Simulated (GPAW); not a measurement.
```xyz
8
Lattice="3.585 0.000 0.000 -1.793 3.105 0.000 0.000 0.000 15.500" Properties=species:S:1:pos:R:3 pbc="T T T" subject="How the form of the self-energy moves the gap of GaS (P6_3/mmc)" method="DFT, LDA, plane waves, PAW (and 1 further level or step)" program="GPAW 26.7.0" settings_of_one_run="cutoff 450 eV, GPAW PAW setups 1.2.1 data release, 3×3×1 k-mesh, nbands 148" cost="4 runs, 60 s in all on 4 MPI ranks of Arm Neoverse V2, shared host (the runs of this entry)" notes="The cell and positions come from the Crystallography Open Database and are kept as given unless a step says otherwise. Limits: no spin-orbit coupling. Bands and cutoff are finite, so the gap is not at the basis limit. The miss can reach some tenths of an eV and take either sign; the mesh is an error of its own. The 3×3×1 mesh is coarse for this cell, which bears on the long-range parts of exchange and screening." g0w0_godby_needs_plasmon_pole="2.731 eV" g0w0_full_frequency_hilbert_transform="2.724 eV" g0w0_multipole="2.733 eV" known_limits="not at the basis limit; no spin-orbit coupling; coarse k mesh"
Ga    0.000    2.070    2.635
Ga    1.793    1.035   10.385
Ga    0.000    2.070    5.115
Ga    1.793    1.035   12.865
S     0.000    2.070    9.300
S     1.793    1.035    1.550
S     0.000    2.070   13.950
S     1.793    1.035    6.200
```

[Paths, hosts, dates, memory and timing lines, banners, echoed tables and standing remarks are left out of the program output.]

[Logs are printed without paths, hosts, clocks, repeated set-up lines and the standing remarks that a program may print on its own settings, such as how far it seeks lower states.]

[Runs of the session that timed out or met a known fault of the program may be left out.]

[Hosts, paths, dates, database ids (printed as entryN), source tags and the programs' standing remarks are cut or masked in the printed files.]
